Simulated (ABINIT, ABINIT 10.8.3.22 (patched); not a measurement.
# BP (F-43m): RPA correlation energy against the basis

Aim: the RPA correlation energy of BP (F-43m) as bands and response cutoff rise.

Calculated with ABINIT 10.8.3.22 (patched build); PBE and many-body steps on it, plane waves.

## 1. The structure

The structure is cubic, space group F-43m (No. 216). The conventional cell has a = 4.538 Å, b = 4.538 Å, c = 4.538 Å, α = 90.00°, β = 90.00°, γ = 90.00°. Nearest to B lie 4 P at 1.97 Å. P has 4 B at 1.97 Å nearest. Farther neighbours are not listed.

The cell and positions come from the Crystallography Open Database and are kept as given unless a step says otherwise.

## 2. Empty states on the mesh, 4×4×4 mesh, 111 bands

This step: ABINIT 10.8.3.22 (patched build); DFT, PBE, plane waves, norm-conserving pseudopotentials.

The sums over transitions need many empty states on a uniform mesh; this step solves for them.

The input, run.abi:

```
acell 3*1.0 Angstrom
rprim 
  0.000000000000 2.269000000000 2.269000000000
  2.269000000000 0.000000000000 2.269000000000
  2.269000000000 2.269000000000 0.000000000000
ntypat 2
znucl 5 15
natom 2
typat 1 2
xred 
  0.000000000000 0.000000000000 0.000000000000
  0.250000000000 0.250000000000 0.250000000000
pp_dirpath "pseudos"
pseudos "B.upf, P.upf"
ecut 34
ngkpt 4 4 4
nshiftk 1
shiftk 0 0 0
kptopt 1
chksymbreak 0
iscf -2
irdden 1
istwfk *1
nband 111
nbdbuf 10
tolwfr 1e-09
nstep 60
prtvol 0
indata_prefix "in"
outdata_prefix "out"
tmpdata_prefix "tmp"
```

Launch:

```console
> abinit run.abi > log
```

Numbers of over 12 decimals in the logs are rounded to 6 here.

Output:

```text
.Version 10.8.3.22 of ABINIT. v10.8.2 released Aug 2026.

 Symmetries : space group F-4 3 m (#216); Bravais cF (face-center cubic)
[... echo of the input left out ...]
== DATASET  1 ==================================================================
-   mpi_nproc: 1, omp_nthreads: -1 (-1 if OMP is not activated)

--- !DatasetInfo
iteration_state: {dtset: 1, }
dimensions: {natom: 2, nkpt: 8, mband: 111, nsppol: 1, nspinor: 1, nspden: 1, mpw: 1524, }
cutoff_energies: {ecut:  34.0, pawecutdg:  -1.0, }
electrons: {nelect:   8.00000000E+00, charge:   0.00000000E+00, occopt:   1.00000000E+00, tsmear:   1.00000000E-02, }

 Real(R)+Recip(G) space primitive vectors, cartesian coordinates (Bohr,Bohr^-1):
 R(1)=  0.0000000  4.2877886  4.2877886  G(1)= -0.1166102  0.1166102  0.1166102
 R(2)=  4.2877886  0.0000000  4.2877886  G(2)=  0.1166102 -0.1166102  0.1166102
 R(3)=  4.2877886  4.2877886  0.0000000  G(3)=  0.1166102  0.1166102 -0.1166102
 Unit cell volume ucvol=  1.5766311E+02 bohr^3
 Angles (23,13,12)=  6.00000000E+01  6.00000000E+01  6.00000000E+01 degrees

 getcut: wavevector=  0.0000  0.0000  0.0000  ngfft=  32  32  32
         ecut(hartree)=     34.000   => boxcut(ratio)=   2.01047

--- Pseudopotential description ------------------------------------------------
- B Generated using ONCVPSP code by D. R. Hamann
-  5.00000   3.00000  171031                  znucl, zion, pspdat
12 -101130 1 -1 1534                          pspcod,pspxc,lmax,lloc,mmax
     nproj     2     2     0
  pspatm : epsatm=    3.38844616
         --- l  ekb(1:nproj) -->
             0    8.382104    1.234201
             1   -3.719492   -0.867526
 pspatm: atomic psp has been read  and splines computed

- P Generated using ONCVPSP code by D. R. Hamann
- 15.00000   5.00000  171031                  znucl, zion, pspdat
12 -101130 2 -1 1298                          pspcod,pspxc,lmax,lloc,mmax
     nproj     2     2     2
  pspatm : epsatm=    8.05910421
         --- l  ekb(1:nproj) -->
             0    6.598722    1.052341
[...]
pspatm: atomic psp has been read  and splines computed

--------------------------------------------------------------------------------

================================================================================
 prteigrs : about to open file out_EIG
 Non-SCF case, kpt    1 (  0.00000  0.00000  0.00000), residuals and eigenvalues=
  9.51E-10  4.63E-11  1.74E-10  4.30E-10  1.23E-10  5.07E-10  8.44E-10  6.86E-11
  3.83E-10  3.77E-10  6.61E-10  3.67E-10  3.74E-10  7.55E-10  2.75E-10  3.30E-11
  1.28E-11  6.19E-10  1.60E-11  1.87E-10  5.18E-10  4.60E-10  7.68E-10  3.34E-11
[...]
2.92E-05  8.34E-08  8.51E-05  3.65E-10  9.93E-10  9.85E-06  8.53E-10
 -3.0111E-01  2.6701E-01  2.6701E-01  2.6701E-01  3.9220E-01  3.9220E-01
  3.9220E-01  5.3740E-01  6.9047E-01  7.0970E-01  7.0970E-01  8.4388E-01
  8.4388E-01  8.4388E-01  1.0582E+00  1.3818E+00  1.3818E+00  1.3818E+00
[...]
5.0794E+00  5.0794E+00  5.0794E+00  5.1076E+00  5.1076E+00  5.1076E+00
  5.1660E+00  5.1660E+00  5.1660E+00  5.1702E+00  5.1984E+00  5.2170E+00
[...]
prteigrs : prtvol=0 or 1, do not print more k-points.

--- !ResultsGS
iteration_state: {dtset: 1, }
comment   : Summary of ground state results
lattice_vectors:
- [  0.0000000,   4.2877886,   4.2877886, ]
- [  4.2877886,   0.0000000,   4.2877886, ]
- [  4.2877886,   4.2877886,   0.0000000, ]
lattice_lengths: [   6.06385,    6.06385,    6.06385, ]
lattice_angles: [ 60.000,  60.000,  60.000, ] # degrees, (23, 13, 12)
lattice_volume:   1.5766311E+02
convergence: {deltae:  0.000E+00, res2:  0.000E+00, residm:  9.973E-10, diffor:  0.000E+00, }
etotal    :  -9.89670974E+00
entropy   :   0.00000000E+00
fermie    :   2.67006735E-01
cartesian_stress_tensor: null
pressure_GPa: null
xred      :
- [  0.0000E+00,   0.0000E+00,   0.0000E+00,  B]
- [  2.5000E-01,   2.5000E-01,   2.5000E-01,  P]
cartesian_forces: null
force_length_stats: {min: null, max: null, mean: null, }

 Integrated electronic density in atomic spheres:
 ------------------------------------------------
 Atom  Sphere_radius  Integrated_density
[...]
================================================================================

 ----iterations are completed or convergence reached----

 Mean square residual over all n,k,spin=   42.427E-11; max=  99.734E-11
 reduced coordinates (array xred) for    2 atoms
       0.000000000000      0.000000000000      0.000000000000
       0.250000000000      0.250000000000      0.250000000000

 cartesian coordinates (angstrom) at end:
    1      0.000000     0.000000     0.000000
    2      1.134500     1.134500     1.134500
 length scales=  1.889726125908  1.889726125908  1.889726125908 bohr
              =  1.000000000000  1.000000000000  1.000000000000 angstroms
 prteigrs : about to open file out_EIG
 Eigenvalues (hartree) for nkpt=   8  k points:
 kpt#   1, nband=111, wtk=  0.01563, kpt=  0.0000  0.0000  0.0000 (reduced coord)
[...]
4.87440    4.87440    4.97866    4.97866    4.97866    5.05756    5.05756    5.05756
   5.07943    5.07943    5.07943    5.10764    5.10764    5.10764    5.16595    5.16595
   5.16598    5.17016    5.19839    5.21695    5.21695    5.21913    5.21931
 prteigrs : prtvol=0 or 1, do not print more k-points.

== END DATASET(S) ==============================================================
================================================================================

 -outvars: echo values of variables after computation  --------
            nband         111
             nkpt           8
          spgroup         216
 [... the other variables as echoed above ...]

 Calculation completed.
```

The job ended after 29 s (1 MPI rank of Arm Neoverse V1, shared host; peak memory 0.08 GiB).

Numbers from this step:

| Item | Value |
| --- | --- |
| gap | 1.347 eV |
| k of the valence top | 0, 0, 0 |
| k of the conduction bottom | 0.5, 0.5, 0 |
| least direct gap | 3.407 eV |
| k points computed | 8 |
| lowest point of the top converged band, above the valence top | 131.7203 eV |

On this mesh the gap is 1.347 eV.

The density comes from a self-consistent run that is not shown.

## 3. RPA energy: 4×4×4 mesh, 20 bands, screening to 54.4 eV

The RPA dielectric matrix is built and inverted for each q.

This step: RPA screening on PBE, plane waves, norm-conserving pseudopotentials.

run.abi, as its differences from that of step 2:

```diff
@@ -20,10 +20,15 @@
 chksymbreak 0
-iscf -2
-irdden 1
 istwfk *1
-nband 111
-nbdbuf 10
-tolwfr 1e-09
-nstep 60
-prtvol 0
+occopt 1
+irdwfk 1
+optdriver 3
+nband 20
+ecuteps 2
+inclvkb 2
+awtr 1
+symchi 1
+gwcalctyp 1
+nfreqre 0
+nfreqim 8
+gwrpacorr 1
 indata_prefix "in"
```

Launch:

```console
> abinit run.abi > log
```

Output:

```text
.Version 10.8.3.22 of ABINIT. v10.8.2 released Aug 2026.

 Symmetries : space group F-4 3 m (#216); Bravais cF (face-center cubic)
[... echo of the input left out ...]
== DATASET  1 ==================================================================
-   mpi_nproc: 1, omp_nthreads: -1 (-1 if OMP is not activated)

--- !DatasetInfo
iteration_state: {dtset: 1, }
dimensions: {natom: 2, nkpt: 8, mband: 20, nsppol: 1, nspinor: 1, nspden: 1, mpw: 1524, }
cutoff_energies: {ecut:  34.0, pawecutdg:  -1.0, }
electrons: {nelect:   8.00000000E+00, charge:   0.00000000E+00, occopt:   1.00000000E+00, tsmear:   1.00000000E-02, }

 SCREENING: Calculation of the susceptibility and dielectric matrices

 Based on a program developped by R.W. Godby, V. Olevano, G. Onida, and L. Reining.
 Incorporated in ABINIT by V. Olevano, G.-M. Rignanese, and M. Torrent.
.Using double precision arithmetic ; gwpc =  8

[... cell and pseudopotentials left out ...]
--------------------------------------------------------------------------------

 ==== K-mesh for the wavefunctions ====
 Number of points in the irreducible wedge :     8
[... list of points left out ...]
 Together with 24 symmetry operations and time-reversal symmetry
 yields    64 points in the full Brillouin Zone.

 ==== Q-mesh for the screening function ====
 Number of points in the irreducible wedge :     8
[... list of points left out ...]
 Together with 24 symmetry operations and time-reversal symmetry
 yields    64 points in the full Brillouin Zone.

 setmesh: FFT mesh size selected  =    20x   20x   20
          total number of points  =         8000

 vcoul_init : cutoff-mode = AUXILIARY_FUNCTION
 q-points for optical limit:   1
     1)      0.000010    0.000020    0.000030

- screening: taking advantage of time-reversal symmetry
- Maximum band index for partially occupied states nbvw = 4
- Remaining bands to be divided among processors   nbcw = 16
- Number of bands treated by each node ~16

 Number of electrons calculated from density =    8.0000; Expected =    8.0000
 average of density, n =  0.050741
 r_s =    1.6757
 omega_plasma =   21.7288 [eV]

 calculating chi0 at frequencies [eV] :
  1    0.000000E+00    0.000000E+00
  2    0.000000E+00    1.343289E+03
  3    0.000000E+00    2.404413E+02
[...]
8    0.000000E+00    3.079585E+00
  9    0.000000E+00    5.512287E-01

--------------------------------------------------------------------------------
  q-point number  1        q = ( 0.000000, 0.000000, 0.000000) [r.l.u.]
--------------------------------------------------------------------------------
[... chi0 elements left out ...]
  [... further frequencies ...]

 For q-point:  0.000010 0.000020 0.000030
  dielectric constant =  13.3103
  dielectric constant without local fields =  13.9033

  Average fulfillment of the sum rule on Im[epsilon] for q-point    1 :     49.88  [%]
[... wings left out ...]
  q-point number  2        q = ( 0.250000, 0.000000, 0.000000) [r.l.u.]
--------------------------------------------------------------------------------
[... chi0 elements left out ...]
  [... further frequencies ...]

  Average fulfillment of the sum rule on Im[epsilon] for q-point    2 :     79.17  [%]

 [... 6 further q-points ...]
```

Wall time 2.8 s (1 MPI rank); peak memory 0.08 GiB.

This step gave:

```
ε∞ with local fields, on this mesh, along the program's q direction : 13.31
the same without local fields                                       : 13.90
plasma frequency                                                    : 21.73 eV
plane waves in the screening matrix                                 : 15
RPA correlation energy                                              : -7.217 eV
```

Local fields lower ε∞ by 4 %. On a Γ-centred mesh this coarse the value itself is usually too large, while a short band sum pulls it down.

## 4. RPA energy: 4×4×4 mesh, 38 bands, screening to 89.8 eV

run.abi, as its differences from that of step 3:

```diff
@@ -24,4 +24,4 @@
 optdriver 3
-nband 20
-ecuteps 2
+nband 38
+ecuteps 3.3
 inclvkb 2
```

Launch:

```console
> abinit run.abi > log
```

Output:

```text
.Version 10.8.3.22 of ABINIT. v10.8.2 released Aug 2026.

 Symmetries : space group F-4 3 m (#216); Bravais cF (face-center cubic)
[... echo of the input left out ...]
== DATASET  1 ==================================================================
-   mpi_nproc: 1, omp_nthreads: -1 (-1 if OMP is not activated)

--- !DatasetInfo
iteration_state: {dtset: 1, }
dimensions: {natom: 2, nkpt: 8, mband: 38, nsppol: 1, nspinor: 1, nspden: 1, mpw: 1524, }
cutoff_energies: {ecut:  34.0, pawecutdg:  -1.0, }
electrons: {nelect:   8.00000000E+00, charge:   0.00000000E+00, occopt:   1.00000000E+00, tsmear:   1.00000000E-02, }

 SCREENING: Calculation of the susceptibility and dielectric matrices

 Based on a program developped by R.W. Godby, V. Olevano, G. Onida, and L. Reining.
 Incorporated in ABINIT by V. Olevano, G.-M. Rignanese, and M. Torrent.
.Using double precision arithmetic ; gwpc =  8

[... cell and pseudopotentials left out ...]
--------------------------------------------------------------------------------

 ==== K-mesh for the wavefunctions ====
 Number of points in the irreducible wedge :     8
[...]
- Number of bands treated by each node ~34

 Number of electrons calculated from density =    8.0000; Expected =    8.0000
 average of density, n =  0.050741
 r_s =    1.6757
 omega_plasma =   21.7288 [eV]

 calculating chi0 at frequencies [eV] :
  1    0.000000E+00    0.000000E+00
  2    0.000000E+00    1.343289E+03
  3    0.000000E+00    2.404413E+02
[...]
8    0.000000E+00    3.079585E+00
  9    0.000000E+00    5.512287E-01

--------------------------------------------------------------------------------
  q-point number  1        q = ( 0.000000, 0.000000, 0.000000) [r.l.u.]
--------------------------------------------------------------------------------
[... chi0 elements left out ...]
  [... further frequencies ...]

 For q-point:  0.000010 0.000020 0.000030
  dielectric constant =  12.7590
  dielectric constant without local fields =  13.9107

  Average fulfillment of the sum rule on Im[epsilon] for q-point    1 :     72.86  [%]
[... wings left out ...]
  q-point number  2        q = ( 0.250000, 0.000000, 0.000000) [r.l.u.]
--------------------------------------------------------------------------------
[... chi0 elements left out ...]
  [... further frequencies ...]

  Average fulfillment of the sum rule on Im[epsilon] for q-point    2 :     86.22  [%]

 [... 6 further q-points ...]
```

Wall time 6.8 s (1 MPI rank); peak memory 0.13 GiB.

Numbers from this step:

```yaml
eps_infinity_with_local_fields_on_this_mesh_along_the_program_s_q_direction: 12.76
the_same_without_local_fields: 13.91
plasma_frequency: 21.73 eV
plane_waves_in_the_screening_matrix: 59
rpa_correlation_energy: -10.32 eV
```

## 5. RPA energy: 4×4×4 mesh, 67 bands, screening to 136.1 eV

run.abi, as its differences from that of step 4:

```diff
@@ -24,4 +24,4 @@
 optdriver 3
-nband 38
-ecuteps 3.3
+nband 67
+ecuteps 5
 inclvkb 2
```

Launch:

```console
> abinit run.abi > log
```

Output:

```text
.Version 10.8.3.22 of ABINIT. v10.8.2 released Aug 2026.

 Symmetries : space group F-4 3 m (#216); Bravais cF (face-center cubic)
[... echo of the input left out ...]
== DATASET  1 ==================================================================
-   mpi_nproc: 1, omp_nthreads: -1 (-1 if OMP is not activated)

--- !DatasetInfo
iteration_state: {dtset: 1, }
dimensions: {natom: 2, nkpt: 8, mband: 67, nsppol: 1, nspinor: 1, nspden: 1, mpw: 1524, }
cutoff_energies: {ecut:  34.0, pawecutdg:  -1.0, }
[...]
[... chi0 elements left out ...]
  [... further frequencies ...]

 For q-point:  0.000010 0.000020 0.000030
  dielectric constant =  12.7713
  dielectric constant without local fields =  13.9120

  Average fulfillment of the sum rule on Im[epsilon] for q-point    1 :     86.55  [%]
[... wings left out ...]
  q-point number  2        q = ( 0.250000, 0.000000, 0.000000) [r.l.u.]
--------------------------------------------------------------------------------
[... chi0 elements left out ...]
  [... further frequencies ...]

  Average fulfillment of the sum rule on Im[epsilon] for q-point    2 :     91.85  [%]

 [... 6 further q-points ...]
```

It took 12 s on 1 MPI rank; peak memory 0.18 GiB.

This step gave:

| Property | Result |
| --- | --- |
| ε∞ with local fields, on this mesh, along the program's q direction | 12.77 |
| the same without local fields | 13.91 |
| plasma frequency | 21.73 eV |
| plane waves in the screening matrix | 65 |
| RPA correlation energy | -11.31 eV |

## 6. RPA energy: 4×4×4 mesh, 101 bands, screening to 179.6 eV

run.abi, as its differences from that of step 5:

```diff
@@ -24,4 +24,4 @@
 optdriver 3
-nband 67
-ecuteps 5
+nband 101
+ecuteps 6.6
 inclvkb 2
```

Launch:

```console
> abinit run.abi > log
```

Output:

```text
.Version 10.8.3.22 of ABINIT. v10.8.2 released Aug 2026.

 Symmetries : space group F-4 3 m (#216); Bravais cF (face-center cubic)
[... echo of the input left out ...]
== DATASET  1 ==================================================================
-   mpi_nproc: 1, omp_nthreads: -1 (-1 if OMP is not activated)

--- !DatasetInfo
iteration_state: {dtset: 1, }
dimensions: {natom: 2, nkpt: 8, mband: 101, nsppol: 1, nspinor: 1, nspden: 1, mpw: 1524, }
cutoff_energies: {ecut:  34.0, pawecutdg:  -1.0, }
[...]
[... chi0 elements left out ...]
  [... further frequencies ...]

 For q-point:  0.000010 0.000020 0.000030
  dielectric constant =  12.7547
  dielectric constant without local fields =  13.9124

  Average fulfillment of the sum rule on Im[epsilon] for q-point    1 :     91.26  [%]
[... wings left out ...]
  q-point number  2        q = ( 0.250000, 0.000000, 0.000000) [r.l.u.]
--------------------------------------------------------------------------------
[... chi0 elements left out ...]
  [... further frequencies ...]

  Average fulfillment of the sum rule on Im[epsilon] for q-point    2 :     93.98  [%]

 [... 6 further q-points ...]
```

It took 29 s on 1 MPI rank; peak memory 0.25 GiB.

This step gave:

```yaml
eps_infinity_with_local_fields_on_this_mesh_along_the_program_s_q_direction: 12.75
the_same_without_local_fields: 13.91
plasma_frequency: 21.73 eV
plane_waves_in_the_screening_matrix: 137
rpa_correlation_energy: -12.09 eV
```

## 7. RPA energy: 4×4×4 mesh, 38 bands, screening to 136.1 eV, 4 frequencies

run.abi, as its differences from that of step 6:

```diff
@@ -24,4 +24,4 @@
 optdriver 3
-nband 101
-ecuteps 6.6
+nband 38
+ecuteps 5
 inclvkb 2
@@ -31,3 +31,3 @@
 nfreqre 0
-nfreqim 8
+nfreqim 4
 gwrpacorr 1
```

Launch:

```console
> abinit run.abi > log
```

Output:

```text
.Version 10.8.3.22 of ABINIT. v10.8.2 released Aug 2026.

 Symmetries : space group F-4 3 m (#216); Bravais cF (face-center cubic)
[... echo of the input left out ...]
== DATASET  1 ==================================================================
-   mpi_nproc: 1, omp_nthreads: -1 (-1 if OMP is not activated)

--- !DatasetInfo
iteration_state: {dtset: 1, }
dimensions: {natom: 2, nkpt: 8, mband: 38, nsppol: 1, nspinor: 1, nspden: 1, mpw: 1524, }
cutoff_energies: {ecut:  34.0, pawecutdg:  -1.0, }
[...]
[... chi0 elements left out ...]
  [... further frequencies ...]

 For q-point:  0.000010 0.000020 0.000030
  dielectric constant =  12.7554
  dielectric constant without local fields =  13.9107

  Average fulfillment of the sum rule on Im[epsilon] for q-point    1 :     72.63  [%]
[... wings left out ...]
  q-point number  2        q = ( 0.250000, 0.000000, 0.000000) [r.l.u.]
--------------------------------------------------------------------------------
[... chi0 elements left out ...]
  [... further frequencies ...]

  Average fulfillment of the sum rule on Im[epsilon] for q-point    2 :     86.13  [%]

 [... 6 further q-points ...]
```

It took 6.5 s on 1 MPI rank; peak memory 0.13 GiB.

This step gave:

```yaml
eps_infinity_with_local_fields_on_this_mesh_along_the_program_s_q_direction: 12.76
the_same_without_local_fields: 13.91
plasma_frequency: 21.73 eV
plane_waves_in_the_screening_matrix: 65
rpa_correlation_energy: -10.36 eV
```

## 8. The rungs together

Times are wall times on 1 MPI rank of Arm Neoverse V1, shared host, good to a factor of about two.

```tsv
bands	cutoff (eV)	plane waves	frequencies	E_c (eV/atom)	time
20	54.4	15	8	-3.609	2.8 s
38	89.8	59	8	-5.160	6.8 s
67	136.1	65	8	-5.656	12 s
101	179.6	137	8	-6.045	29 s
38	136.1	65	4	-5.180	6.5 s
```

## 9. Outcome

```
4×4×4 mesh, 20 bands, screening to 54.4 eV   : -3.609 eV/atom
4×4×4 mesh, 38 bands, screening to 89.8 eV   : -5.160 eV/atom
4×4×4 mesh, 67 bands, screening to 136.1 eV  : -5.656 eV/atom
4×4×4 mesh, 101 bands, screening to 179.6 eV : -6.045 eV/atom
limit by the two highest rungs               : -6.80 eV/atom
```

What this shows: Rows off the diagonal of bands and cutoff are checks and stay out of the ladder. The energy is still falling: −0.389 eV/atom over the last rung. A line in cutoff^(−3/2) puts the limit near -6.80 eV/atom, 12 % beyond the top rung; the pair below gives -6.23, so the estimate is rough. The value holds the valence electrons of these pseudopotentials alone, on one mesh; differences between structures converge far faster than the total.

[Paths, hosts, dates, memory and timing lines, banners, echoed tables and standing remarks are left out of the program output.]

[Logs are printed without paths, hosts, clocks, repeated set-up lines and the standing remarks that a program may print on its own settings, such as how far it seeks lower states.]

[Runs of the session that timed out or met a known fault of the program may be left out.]

[Hosts, paths, dates, database ids (printed as entryN), source tags and the programs' standing remarks are cut or masked in the printed files.]

[G0W0 gaps are taken among the corrected bands and points alone; a level outside them can change the order at an edge.]

[Where the unnamed code stands beside ABINIT at settings called matched, ABINIT's density can come from a denser mesh and the files from another edition; pairs whose starting gaps differed by over 0.03 eV were left out, so agreement reads better than it is.]
